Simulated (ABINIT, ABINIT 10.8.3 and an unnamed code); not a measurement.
# Do two plane-wave codes agree on CdTe (F-43m)?

At matched settings, how closely do two programs agree for CdTe (F-43m)?

Method: PBE and many-body steps on it, plane waves, in ABINIT 10.8.3 and the unnamed code.

Most raw output is cut from this account.

## 1. Starting point

Symmetry: F-43m, No. 216, cubic system. Conventional cell: a = 6.480 Å, b = 6.480 Å, c = 6.480 Å, α = 90.00°, β = 90.00°, γ = 90.00°. Nearest to Cd lie 4 Te at 2.81 Å. Te has 4 Cd at 2.81 Å nearest. Farther neighbours and most contacts between anions are not listed.

As a file:

```cif
data_structure
_symmetry_space_group_name_H-M 'F-43m'
_symmetry_Int_Tables_number 216
_cell_length_a 6.4800
_cell_length_b 6.4800
_cell_length_c 6.4800
_cell_angle_alpha 90.000
_cell_angle_beta 90.000
_cell_angle_gamma 90.000
_cell_volume 272.10
loop_
_atom_site_label
_atom_site_type_symbol
_atom_site_symmetry_multiplicity
_atom_site_Wyckoff_symbol
_atom_site_fract_x
_atom_site_fract_y
_atom_site_fract_z
_atom_site_occupancy
Cd1 Cd 4 a 0.00000 0.00000 0.00000 1
Te1 Te 4 d 0.25000 0.25000 0.75000 1
```

The cell and positions come from the Crystallography Open Database and are kept as given unless a step says otherwise. Spin-orbit coupling is left out unless a step names it.

## 2. Empty states on the mesh, 4×4×4 mesh, 694 bands

This step: ABINIT 10.8.3; DFT, PBE, plane waves, norm-conserving pseudopotentials.

The sums over transitions need many empty states on a uniform mesh; this step solves for them.

The input, run.abi:

```
acell 3*1.0 Angstrom
rprim 
  0.000000000000 3.240000000000 3.240000000000
  3.240000000000 0.000000000000 3.240000000000
  3.240000000000 3.240000000000 0.000000000000
ntypat 2
znucl 48 52
natom 2
typat 1 2
xred 
  0.000000000000 0.000000000000 0.000000000000
  0.250000000000 0.250000000000 0.250000000000
pp_dirpath "pseudos"
pseudos "Cd.upf, Te.upf"
ecut 47
ngkpt 4 4 4
nshiftk 1
shiftk 0 0 0
kptopt 1
chksymbreak 0
iscf -2
irdden 1
istwfk *1
nband 694
nbdbuf 62
tolwfr 1e-09
nstep 60
prtvol 0
indata_prefix "in"
outdata_prefix "out"
tmpdata_prefix "tmp"
```

Run with:

```bash
OMP_NUM_THREADS=1 mpirun -n 8 abinit run.abi > log
```

This step gave:

| Quantity | Value |
| --- | --- |
| gap | 0.7704 eV |
| k of the valence top | 0, 0, 0 |
| k of the conduction bottom | 0, 0, 0 |
| least direct gap | 0.7704 eV |
| k points computed | 8 |
| lowest point of the top converged band, above the valence top | 238.0583 eV |

On this mesh the gap is 0.770 eV.

The density comes from a self-consistent run that is not shown.

## 3. Screening, 4×4×4 mesh, 271 bands, screening to 212.2 eV

The RPA dielectric matrix is built and inverted for each q.

This step: RPA screening on PBE, plane waves, norm-conserving pseudopotentials.

run.abi, as its differences from that of step 2:

```diff
@@ -20,10 +20,11 @@
 chksymbreak 0
-iscf -2
-irdden 1
 istwfk *1
-nband 694
-nbdbuf 62
-tolwfr 1e-09
-nstep 60
-prtvol 0
+occopt 1
+irdwfk 1
+optdriver 3
+nband 271
+ecuteps 7.8
+inclvkb 2
+awtr 1
+symchi 1
 indata_prefix "in"
```

Numbers from this step:

```yaml
eps_infinity_with_local_fields_on_this_mesh_along_the_program_s_q_direction: 25.81
the_same_without_local_fields: 27.06
plasma_frequency: 29.86 eV
plane_waves_in_the_screening_matrix: 531
```

Local fields lower ε∞ by 5 %.

## 4. ABINIT, norm-conserving, Godby-Needs plasmon pole

The self-energy is evaluated for the states that the input lists, and the levels follow from it, in one-shot runs by the linearised quasiparticle equation.

This step: G0W0 on PBE, plane waves, norm-conserving pseudopotentials.

run.abi, as its differences from that of step 3:

```diff
@@ -23,8 +23,15 @@
 irdwfk 1
-optdriver 3
+optdriver 4
 nband 271
+gwcalctyp 0
+ecutsigx 47
+symsigma 1
+nkptgw 1
+kptgw 
+  0.0000000000 0.0000000000 0.0000000000
+bdgw 
+  20 26
 ecuteps 7.8
-inclvkb 2
-awtr 1
-symchi 1
+irdscr 1
+ppmodel 1
 indata_prefix "in"
```

This step gave:

| Quantity | Value |
| --- | --- |
| G0W0 gap on the points computed | 1.547 eV |
| starting gap on the mesh | 0.7704 eV |
| k of the valence top | 0, 0, 0 |
| k of the conduction bottom | 0, 0, 0 |
| Z at the valence top | 0.798 |
| Z at the conduction bottom | 0.811 |
| least direct G0W0 gap on the computed points | 1.547 eV |

The gap on the mesh goes from 0.77 eV to 1.55 eV, a correction of +0.78 eV.

## 5. The unnamed code, norm-conserving, Godby-Needs plasmon pole

This step: unnamed code; G0W0 on PBE, plane waves, norm-conserving pseudopotentials.

Now the one-shot GW correction: screening in the RPA, then the self-energy of the levels asked for.

The input, input.yaml:

```yaml
crystal:
  lattice:
    - [0.0, 3.24, 3.24]
    - [3.24, 0.0, 3.24]
    - [3.24, 3.24, 0.0]
  atoms:
    - { symbol: Cd, position: [0.0, 0.0, 0.0] }
    - { symbol: Te, position: [0.25, 0.25, 0.25] }
kpoints:
  mp_grid: { grid: [4, 4, 4] }
hamiltonian:
  xc: pbe
  pseudopotentials: { kind: nc, accuracy: stringent }
scf:
  occupations: { method: fixed }
gw:
  n_empty_bands: 249
  ecut_chi: 212.25
  qp_bands: [v2, c2]
  qp_kpoints: [[0.0, 0.0, 0.0]]
  screening: { model: godby_needs }
  pair_densities: pseudo
  plasmon_pole_fit_frequency: 29.8642
basis:
  ecutwfc: 1278.94
```

Run with:

```bash
dft run input.yaml --threads 8 --pin off --max-ram 14745MiB --backend cpu --events-out ev --progress --plain --runs-dir out
```

The job ended after 69 s (8 threads; peak memory 3.7 GiB; 8.6 min of CPU time).

Numbers from this step:

| Quantity | Value |
| --- | --- |
| G0W0 gap on the points computed | 1.461 eV |
| starting gap on the mesh | 0.7595 eV |
| Z at the valence top | 0.7953 |
| Z at the conduction bottom | 0.8102 |
| k of the valence top | 0, 0, 0 |
| k of the conduction bottom | 0, 0, 0 |
| gap by the linearised equation | 1.464 eV |

Against G0W0 in ABINIT (4×4×4 mesh, 271 bands, screening to 212.2 eV, Godby-Needs plasmon pole), the gap moves by −0.086 eV.

## 6. The unnamed code, PAW, contour deformation

This step: G0W0 on PBE, plane waves, PAW.

input.yaml, the sections that differ from step 5:

```yaml
hamiltonian:
  xc: pbe
gw:
  n_empty_bands: 249
  ecut_chi: 212.25
  qp_bands: [v2, c2]
  qp_kpoints: [[0.0, 0.0, 0.0]]
  screening: { model: contour_deformation }
# crystal, kpoints, scf: as in step 5
# basis: removed
```

It took 75 s on 8 threads; peak memory 1.7 GiB.

This step gave:

- G0W0 gap on the points computed: 1.378 eV
- starting gap on the mesh: 0.7616 eV
- Z at the valence top: 0.7363
- Z at the conduction bottom: 0.7581
- k of the valence top: 0, 0, 0
- k of the conduction bottom: 0, 0, 0
- gap by the linearised equation: 1.404 eV

Against G0W0 in ABINIT (4×4×4 mesh, 271 bands, screening to 212.2 eV, Godby-Needs plasmon pole), the gap moves by −0.169 eV.

## 7. The unnamed code, norm-conserving, contour deformation

This step: G0W0 on PBE, plane waves, norm-conserving pseudopotentials.

input.yaml, as its differences from that of step 6:

```diff
@@ -12,2 +12,3 @@
   xc: pbe
+  pseudopotentials: { kind: nc, accuracy: stringent }
 scf:
@@ -20 +21,4 @@
   screening: { model: contour_deformation }
+  pair_densities: pseudo
+basis:
+  ecutwfc: 1278.94
```

Elapsed: 2.1 min, on 8 threads; peak memory 3.8 GiB.

Numbers from this step:

* G0W0 gap on the points computed: 1.357 eV
* starting gap on the mesh: 0.7595 eV
* k of the valence top: 0, 0, 0
* k of the conduction bottom: 0, 0, 0
* gap by the linearised equation: 1.395 eV

Against G0W0 in the unnamed code (4×4×4 mesh, 267 bands, screening to 212.25 eV, contour deformation), the gap moves by −0.020 eV.

## 8. Side by side

Times are wall times on the hardware named with each run, good to a factor of about two.

| run | mesh | bands | screening cutoff (eV) | DFT gap (eV) | gap on the mesh (eV) | direct (eV) | ε∞ used | time |
| --- | --- | --- | --- | --- | --- | --- | --- | --- |
| ABINIT, norm-conserving, Godby-Needs plasmon pole | 4×4×4 | 271 | 212.2 | 0.770 | 1.547 | 1.547 | 25.81 | - |
| unnamed code, norm-conserving, Godby-Needs plasmon pole | 4×4×4 | 271 | 212.25 | 0.760 | 1.461 | - | 26.21 | 69 s |
| unnamed code, PAW, contour deformation | 4×4×4 | 267 | 212.25 | 0.762 | 1.378 | - | 26.07 | 75 s |
| unnamed code, norm-conserving, contour deformation | 4×4×4 | 271 | 212.25 | 0.760 | 1.357 | - | 26.21 | 2.1 min |

## 9. What came out

```
ABINIT, norm-conserving, Godby-Needs plasmon pole : 1.547 eV
unnamed code, norm-conserving, Godby-Needs plasmon pole : 1.461 eV
unnamed code, PAW, contour deformation                  : 1.378 eV
unnamed code, norm-conserving, contour deformation      : 1.357 eV
known limits                                      : not at the basis limit; mesh may overstate the screening; no spin-orbit coupling; coarse k mesh
```

In words: unnamed code, norm-conserving, Godby-Needs plasmon pole lies −0.086 eV from ABINIT, norm-conserving, Godby-Needs plasmon pole; the starts differ by −0.011 eV and the shifts by −0.075 eV. The unnamed code, PAW, contour deformation lies −0.169 eV from ABINIT, norm-conserving, Godby-Needs plasmon pole; the starts differ by −0.009 eV and the shifts by −0.160 eV. The unnamed code solves the quasiparticle equation for its root while ABINIT linearises it; linearised, the unnamed code gives 1.404 eV, −0.143 eV from ABINIT. The unnamed code, norm-conserving, contour deformation lies −0.190 eV from ABINIT, norm-conserving, Godby-Needs plasmon pole; the starts differ by −0.011 eV and the shifts by −0.179 eV. The unnamed code solves the quasiparticle equation for its root while ABINIT linearises it; linearised, the unnamed code gives 1.395 eV, −0.152 eV from ABINIT. Rows with PAW differ in potentials and in the treatment of core-valence exchange; only pairs with norm-conserving files and the same frequency model test the programs themselves. The unnamed code builds its density on the GW mesh itself and its time holds the whole chain; ABINIT read a density from a denser mesh. Bands and cutoff are finite, so the gap is not at the basis limit. The miss can reach some tenths of an eV and take either sign; the mesh is an error of its own. In the G0W0 runs levels were corrected at 1 k point alone, so a gap called «on the mesh» is the least over those, and an edge elsewhere would be missed. The 4×4×4 mesh is coarse for this cell (its supercell is 18 Å along the shortest edge). The RPA ε∞ on it, from the PBE start, is 26.21; such meshes misread the long-range screening, most where the gap is narrow. The RPA ε∞ on this mesh reaches over 25; with a narrow direct gap a coarse mesh can overstate it, and the correction is then too small. The many-body steps are scalar-relativistic: spin-orbit coupling is not in them.

[Paths, hosts, dates, memory and timing lines, banners, echoed tables and standing remarks are left out of the program output.]

[Logs are printed without paths, hosts, clocks, repeated set-up lines and the standing remarks that a program may print on its own settings, such as how far it seeks lower states.]

[Runs of the session that timed out or met a known fault of the program may be left out.]

[Hosts, paths, dates, database ids (printed as entryN), source tags and the programs' standing remarks are cut or masked in the printed files.]

[G0W0 gaps are taken among the corrected bands and points alone; a level outside them can change the order at an edge.]

[Where the unnamed code stands beside ABINIT at settings called matched, ABINIT's density can come from a denser mesh and the files from another edition; pairs whose starting gaps differed by over 0.03 eV were left out, so agreement reads better than it is.]
